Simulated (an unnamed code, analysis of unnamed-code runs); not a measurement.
# The self-interstitial Ga_i (6-fold void) in GaN (P6_3mc) at charge +3, part 2 of 2

Aim: the structure, spin and electronic states of Ga_i (6-fold void) in GaN (P6_3mc) with charge +3. The model is a cell of 72 host atoms with 1 Ga put in.

unnamed code; plane-wave PAW DFT, PBE; relaxation and single points of a defect supercell at fixed charge in a uniform background.

So far: The structure; Geometry, PBE.

**2. Geometry, PBE (continued)**

Level of this step: plane-wave PAW DFT, PBE; relaxation of all atoms of a defect supercell at fixed charge in a uniform background; PAW set soft_1 (unnamed code).

Relaxation path:

```
step  energy less that of the first step (eV)  largest force component (eV/Å)
   1                                   0.0000                         13.1898
   2                                  -6.9985                          4.3386
   3                                  -9.3436                          1.4263
   4                                  -9.7884                          1.0255
   5                                 -10.0599                          0.6622
   6                                 -10.2429                          0.1584
   7                                 -10.2908                          0.0463
   8                                 -10.2914                          0.0106
   9                                 -10.2914                          0.0012
```

The atoms that moved most (Å, from the sites as typed, ahead of the random displacement, the mean shift of all atoms taken out):

```
atom      dx      dy      dz  length
Ga73   0.000  -0.898   0.218   0.924
Ga41  -0.126   0.085  -0.217   0.265
Ga65   0.126   0.085  -0.217   0.265
Ga33   0.000  -0.133  -0.217   0.255
Ga66   0.000   0.178   0.163   0.241
Ga34  -0.144  -0.070   0.163   0.228
Ga58   0.144  -0.070   0.163   0.228
 N44  -0.067   0.051  -0.059   0.102
```

The largest force component ends at 0.0012 eV/Å, within the tolerance of 0.01 eV/Å. The energy fell by 10.29 eV, counted from the randomly displaced start.

Neighbours of Ga73 at the end:

```
atom  distance (Å)
 N43         1.935
 N67         1.935
 N35         1.935
Ga41         2.458
Ga65         2.458
Ga33         2.458
Ga66         2.567
Ga34         2.567
Ga58         2.567
 N36         2.605
 N68         2.605
 N60         2.605
```

**3. Levels and charges at this geometry**

Defect states can disperse in a cell of this size, so the energy is taken again at a 2×2×2 shifted mesh, on the relaxed structure. This run also reports how far each state near the gap is spread.

The sampling is now a 2×2×2 shifted mesh.

qp3.point/input.yaml reads:

```yaml
crystal:
  checkpoint: "../qp3.relax_smeared.run"
  host: checkpoint
total_charge: 3
basis:
  ecutwfc: 420
  xc_grid: 2
hamiltonian:
  xc: pbe
  pseudopotentials: { kind: paw, paw: { folder: soft_1 } }
kpoints:
  mp_grid: { grid: [2, 2, 2], shift: [0.5, 0.5, 0.5] }
scf:
  occupations: { method: fermi_dirac, width: 0.01 }
  max_iter: 60
output:
  forces: true
  eigenvalues: true
  charged_corrections:
    epsilon: [5.83, 5.83, 6.02]
    static_epsilon: [10.1, 10.1, 11.19]
    defect_position: [0.72109, 0.775513, 0.34375]
  eigenstates: { localisation: true }
  populations: true
  band_densities: [{ bands: [v1, v1] }, { bands: [c1, c1] }]
  write_density: true
  write_potential: true
  volumetric_format: npy
checkpoint:
  read: "../qp3.relax_smeared.run"
  write: "../qp3.point.run"
  compress: false
  write_wavefunctions: false
  write_every: 100000
```

Run with:

```sh
$ dft run input.yaml --threads 4 --pin off --max-ram 11304MiB --backend cpu --events-out ev --progress --plain --runs-dir out
```

Numbers of over 12 decimals in the logs are rounded to 6 here.

Log:

```text
[...]
Warning: the atoms were moved onto the symmetric positions of the space group found under crystal.symmetry.tolerance 1.0e-5 (fractional; [...]
Warning: crystal.symmetry: narrowed to the stabiliser of the k-point mesh — unitary ops 6 → 2; [...]
Warning: checkpoint.read: the run can stay near the saved state's solution: 31 site(s) moved relative to the saved geometry (max |Δs| = 2.923e-6 fractional); [...]
crystal.checkpoint: the structure is that of <dir>, a `relax` run, at its step 9: its result, under pbe at a charge of 3 e; 73 atoms read, 0 with a starting moment; crystal.structure_sha256 for this input is
[...]
Crystal: 73 atoms, lattice volume = 846.773 Å³
Basis set: ecut = 420 eV, 16529 PW (Γ), exchange–correlation on 144×144×144 points (8 copies of the dense FFT grid, shifted against one another)
Bands: 402, of which v1, the nominal top of the filled ones, is band 329 counted from 1 (328 counted from 0)
Symmetry: 2 space group operations
k-points: 3 of 8 (time reversal used)
[...]
iter 1 solved again at ethr=4.52e-5 eV; its pass at ethr=3.10e-3 eV (dr2=2.98e-1 eV) is discarded
[...]
SCF iter   8: F=-153855.485625 eV  HF=-153855.485625 eV  |F-HF|=5.46e-8  |Δ(HF+E_count)|=   2.96e-7  Δρ=3.63e-6  dr2=8.79e-8  ethr=1.52e-11  ⟨swp⟩=6.0  Hψ=8281  notcnv=0
SCF 1 converged in 8 iterations: F = -153855.485625 eV  dr2 = 8.79e-8
[...]
SCF converged after 8 iterations
Free energy (F): -153855.485625 eV
[...]
Internal energy: -153855.485625 eV  (E = F + TS)
E sigma→0 (E₀):  -153855.485625 eV
Fermi energy:    10.491368 eV
[...]
--- Forces (eV/Å), atoms counted from 1 ---
  atom   1  Ga    -0.00532656     0.00307529    -0.01463966
  atom   2  Ga     0.01955387    -0.01128943    -0.01322893
  [... 32 atoms left out ...]
  atom  35  N     -0.00051159    -0.19962793     0.08574605
  atom  36  N     -0.06683248    -0.03644477     0.03230369
  [... 4 atoms left out ...]
  atom  41  Ga    -0.02777473     0.01603575     0.00720903
  [... 1 atom left out ...]
  atom  43  N     -0.17316274     0.09997555     0.08595535
  [... 16 atoms left out ...]
  atom  60  N      0.06422785    -0.03708196     0.03433012
  [... 4 atoms left out ...]
  atom  65  Ga     0.02850744     0.01705586     0.00873998
  atom  66  Ga     0.00107407     0.01870741    -0.02518533
  atom  67  N      0.17262707     0.10025701     0.08574605
  atom  68  N     -0.00185414     0.07610101     0.03230369
  [... 4 atoms left out ...]
  atom  73  Ga     0.00383329    -0.00221315    -0.11438410
  max |Σ_I F_I| component: 1.08e-4 eV/Å
[...]
F Makov-Payne    = n/a  (the rows are of the electrons' constant alone; dft place-levels tells what screens the charge)
[...]
--- Band table (eV) ---
[...]
[... further k-points left out ...]
--- Löwdin populations: 73 sites ---
  site symbol       q [e]
     0     Ga     12.1666
     1     Ga     12.1740
  [... 32 atoms left out ...]
    34      N      5.7273
    35      N      5.7234
  [... 4 atoms left out ...]
    40     Ga     12.1807
  [... 1 atom left out ...]
    42      N      5.7271
  [... 16 atoms left out ...]
    59      N      5.7233
  [... 4 atoms left out ...]
    64     Ga     12.1806
    65     Ga     12.1671
    66      N      5.7273
    67      N      5.7234
  [... 4 atoms left out ...]
    72     Ga     12.1934
  spilling = 0.001520 (of n_electrons = 658.000000)
--- Band densities, each state counted as filled ---
  window                                       electrons  max residual (eV)  cut levels
  bands: [v1, v1]                               2.000000            6.7e-10           0
  bands: [c1, c1]                               2.000000             5.3e-5           0
```

The job ended after 1.8 min (4 threads of Arm Neoverse V1, shared host; peak memory 4.6 GiB).

Under PBE at a 2×2×2 shifted mesh the largest force component on this structure is 0.20 eV/Å, so it isn't at rest in these settings.

From eigenstates.tsv, first k-point; energies on the run's zero. The participation number counts the atoms that a state is spread over, of 73; bands count from 0.

```
spin  band  energy (eV)  occupation  participation  largest share on  share
both   323        8.871        2.00           38.3               N71   0.05
both   324        8.934        2.00           38.5               N48   0.05
both   325        8.947        2.00           41.7               N47   0.05
both   326        8.981        2.00           39.5               N63   0.04
both   327        9.173        2.00           43.1                N4   0.04
both   328        9.244        2.00           36.0                N7   0.05
both   329       11.830        0.00           10.2              Ga73   0.26
both   330       12.784        0.00           62.1              Ga73   0.04
both   331       13.292        0.00           47.2               N67   0.05
both   332       13.412        0.00           53.4              Ga41   0.05
both   333       13.597        0.00           59.2              Ga58   0.04
```

Under PBE at the first k-point of a 2×2×2 shifted mesh, the highest filled state is spread over 36 of 73 atoms, and the lowest empty one, 2.59 eV above it, is spread over 10 of 73 atoms.

Löwdin populations of the atoms near the centre, and their excess over far atoms of the same element, which can also hold differences between inequivalent host sites (the log counts sites from 0):

```
atom  distance from the centre (Å)  electrons  excess
Ga73                          0.92     12.193   0.021
 N67                          1.82      5.727  -0.014
 N43                          1.83      5.727  -0.014
 N68                          1.88      5.723  -0.018
Ga65                          2.11     12.181   0.008
Ga41                          2.12     12.181   0.008
Ga66                          2.12     12.167  -0.006
 N35                          2.85      5.727  -0.014
```

Smooth density of the highest filled band in the ac plane at fractional y = 0.776, through the centre, with atoms of Ga and N within 0.45 Å of it.

Ten steps, logarithmic in the rise over the least value, from '0' (0.000 Å⁻³) to '9' (0.054 Å⁻³), each cell a mean:
```
312578676412578675312477686
312589997412589886312589886
201466565311355464201355354
000121122100110021100121011
000001100000001110000001110
222226742222126731232226641
344325633454314522444314522
455421113554310012454310012
344310012343210001333210002
121100001121100000111000001
000000000000000000000000000
000111011000011000000011010
001245343100134232100244332
001256553100145453100255552
000133232100122122100122221
000000000000000000000000000
000000100000000000000000000
011114521110012210111101220
122213421222124311233202431
223210001232100001233200001
111100001121000000122100000
000000000000000000000000000
000110001000111001000110011
211343133211344133211343233
```
Columns run along a (9.7 Å), rows up along c (10.5 Å). Atoms in or near the plane, at fractional coordinates: Ga at (0.22, 0.25), N at (0.22, 0.44), Ga at (0.22, 0.75), N at (0.22, 0.93), Ga at (0.55, 0.23), N at (0.56, 0.44), Ga at (0.56, 0.75), N at (0.56, 0.94), Ga at (0.91, 0.23), N at (0.88, 0.44), Ga at (0.89, 0.75), N at (0.89, 0.94).

Smooth density of the lowest empty band in the ac plane at fractional y = 0.776, through the centre, with atoms of Ga and N within 0.45 Å of it.

Values in Å⁻³, 13 rows by 16 columns, each cell a mean:
```
0.00 0.00 0.00 0.00 0.00 0.00 0.00 0.00 0.01 0.01 0.00 0.00 0.00 0.00 0.01 0.00
0.00 0.00 0.00 0.00 0.00 0.00 0.00 0.00 0.00 0.00 0.00 0.00 0.00 0.00 0.00 0.00
0.00 0.00 0.00 0.00 0.00 0.00 0.00 0.00 0.00 0.00 0.00 0.00 0.00 0.00 0.00 0.00
0.00 0.00 0.00 0.00 0.00 0.00 0.00 0.00 0.00 0.00 0.00 0.00 0.00 0.00 0.00 0.00
0.00 0.00 0.00 0.00 0.00 0.00 0.00 0.00 0.00 0.00 0.00 0.00 0.00 0.00 0.00 0.00
0.01 0.00 0.00 0.00 0.00 0.00 0.00 0.01 0.01 0.00 0.00 0.00 0.00 0.00 0.00 0.01
0.01 0.01 0.00 0.01 0.01 0.00 0.01 0.02 0.02 0.01 0.00 0.00 0.00 0.01 0.02 0.02
0.00 0.00 0.01 0.01 0.01 0.00 0.00 0.00 0.04 0.13 0.02 0.01 0.01 0.09 0.09 0.01
0.00 0.00 0.00 0.00 0.00 0.00 0.00 0.00 0.01 0.01 0.03 0.07 0.05 0.01 0.01 0.00
0.00 0.00 0.00 0.00 0.00 0.00 0.00 0.00 0.01 0.01 0.02 0.03 0.02 0.01 0.01 0.00
0.00 0.00 0.00 0.00 0.00 0.00 0.00 0.00 0.00 0.00 0.00 0.00 0.00 0.00 0.00 0.00
0.00 0.00 0.00 0.00 0.00 0.00 0.00 0.00 0.00 0.00 0.00 0.00 0.00 0.00 0.00 0.00
0.00 0.00 0.00 0.00 0.00 0.00 0.00 0.00 0.00 0.00 0.00 0.00 0.00 0.00 0.00 0.00
```
Columns run along a (9.7 Å), rows up along c (10.5 Å). Atoms in or near the plane, at fractional coordinates: Ga at (0.22, 0.25), N at (0.22, 0.44), Ga at (0.22, 0.75), N at (0.22, 0.93), Ga at (0.55, 0.23), N at (0.56, 0.44), Ga at (0.56, 0.75), N at (0.56, 0.94), Ga at (0.91, 0.23), N at (0.88, 0.44), Ga at (0.89, 0.75), N at (0.89, 0.94).

Valence density in the ac plane at fractional y = 0.776, through the centre, with atoms of Ga and N within 0.45 Å of it. It is the smooth field of the valence electrons, not physical close to the nuclei.

Ten steps, logarithmic in the rise over the least value, from '0' (0 e/Å³) to '9' (33 e/Å³), each cell a mean:
```
111134432111134442111134442
100135542100135542100135542
000124431000123431000123431
000012211000012210000012210
000024431000025531000024531
100148962100149962100148972
111137852111137851111137852
111112321111112211111112211
000000000000000000000000000
000000000000000000000000000
000000000000000000000000000
011112221110012221000112211
101134432110124442111134431
000135542100134543111245542
000123431000023432111124421
000012210000011211111112210
000024531000012211011112221
100148962000147731111126862
111137852111269941111127983
111112211111135521111113542
000000000000001100000000110
000000000000000000000000000
000000000000000000000000000
111112211110112221111112221
```
Columns run along a (9.7 Å), rows up along c (10.5 Å). Atoms in or near the plane, at fractional coordinates: Ga at (0.22, 0.25), N at (0.22, 0.44), Ga at (0.22, 0.75), N at (0.22, 0.93), Ga at (0.55, 0.23), N at (0.56, 0.44), Ga at (0.56, 0.75), N at (0.56, 0.94), Ga at (0.91, 0.23), N at (0.88, 0.44), Ga at (0.89, 0.75), N at (0.89, 0.94).

From the caveats of place-levels on the PBE run of this state at a 2×2×2 shifted mesh, each cut to its opening words:

- charge +3: it parts from the run at its places by a charge that spreads by about 2.3 Å along one vector (1.4 Å or more is wide), by its potential at epsilon [5.83, 5.83, [...]
- charge +3: its displacements don't fall off away from the defect: farther atoms stand 0.027 Å off the host's places

**4. Results**

```
charge                                                                 : +3
total moment                                                           : none, the run has no spin polarisation
energy gained in the first finished relaxation of this state as set up : 10.29 eV, from the start as set up
largest displacement from the places given at the start                : 0.92 Å
neighbours of Ga73                                                     : N 1.93, N 1.93, N 1.93, Ga 2.46, Ga 2.46, Ga 2.46 Å
highest filled state at the first k-point                              : spread over 36 of 73 atoms
lowest empty state at the first k-point                                : 2.59 eV above it, spread over 10 of 73 atoms
```

At charge +3 the cell relaxes by 10.29 eV from its start (a figure that depends in part on that start) in its first finished relaxation; after the last one (PBE) atoms stand up to 0.92 Å from the places given at the start; at the first k-point the highest filled state is spread over 36 of 73 atoms and the lowest empty one lies 2.59 eV above it. place-levels (PBE) holds charge +3 at 0 μB, and puts (+3/+2) at 1.15 eV above the valence top, with a gap of 1.71 eV. The energy fell by 10.291 eV from the randomly displaced start; against the sites as typed, Ga73 ends farthest off, by 0.92 Å, once the mean shift is taken out. Ga73 ends 0.92 Å from where it was put, so the defect's name tells the start alone. Against a neutral run at the same places, place-levels reads the difference in charge as wide (2.29 Å where it is widest against the cell, wide from 1.45 Å); the carrier so read can be that of either run. What this leaves open: PBE makes the gap too small and tends to spread out bound carriers; force components of up to 0.20 eV/Å remain in a run at the final settings.

[Logs are printed without paths, hosts, clocks, repeated set-up lines and the standing remarks that a program may print on its own settings, such as how far it seeks lower states.]

[Hosts, paths, dates, database ids (printed as entryN), source tags and the programs' standing remarks are cut or masked in the printed files.]

[A defect's name tells the site on which it was built; relaxed atoms can leave that site.]

[For some hosts the program warned that the k-mesh of the response run may be too coarse for force constants and the static dielectric constant; such warnings are not shown here.]
